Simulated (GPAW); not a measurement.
Planning a run of GPAW 26.7.0 on SrTiO3 (Tausonite). The input:

```python
import json
import numpy as np
from gpaw.mpi import world
from ase import Atoms
from gpaw import GPAW, PW, FermiDirac

atoms = Atoms(['Sr', 'Ti', 'O', 'O', 'O'],
    cell=[[3.9052800000, 0.0000000000, 0.0000000000],
      [0.0000000000, 3.9052800000, 0.0000000000],
      [0.0000000000, 0.0000000000, 3.9052800000]],
    scaled_positions=[[0.5000000000, 0.5000000000, 0.5000000000],
      [0.0000000000, 0.0000000000, 0.0000000000],
      [0.5000000000, 0.0000000000, 0.0000000000],
      [0.0000000000, 0.5000000000, 0.0000000000],
      [0.0000000000, 0.0000000000, 0.5000000000]],
    pbc=(True, True, True))
calc = GPAW(mode=PW(600),
    xc='PBE',
    kpts={'size': (6, 6, 6), 'gamma': True},
    occupations=FermiDirac(0.001),
    nbands=-8,
    convergence={'density': 1e-6, 'bands': -3},
    maxiter=100,
    txt='gs.txt')
atoms.calc = calc
res = {'energy': atoms.get_potential_energy()}
kpts = calc.get_ibz_k_points()
res['kpts'] = kpts
res['eigenvalues'] = [calc.get_eigenvalues(kpt=k) for k in range(len(kpts))]
res['n_electrons'] = calc.get_number_of_electrons()
calc.write('gs.gpw')

if world.rank == 0:
    with open('result.json', 'w') as f:
        json.dump(res, f, default=lambda x: x.tolist())
```

```sh
mpirun -n 4 gpaw python run.py
```

Question: Estimate wall time and host memory on 4 MPI ranks of AMD EPYC 7R43, shared host.

It took 20 s; on shared hardware allow 10 s to 41 s. Peak host memory was 0.77 GiB.

[Paths, hosts, dates, memory and timing lines, banners, echoed tables and standing remarks are left out of the program output.]

[Logs are printed without paths, hosts, clocks, repeated set-up lines and the standing remarks that a program may print on its own settings, such as how far it seeks lower states.]

[Runs of the session that timed out or met a known fault of the program may be left out.]

[Hosts, paths, dates, database ids (printed as entryN), source tags and the programs' standing remarks are cut or masked in the printed files.]
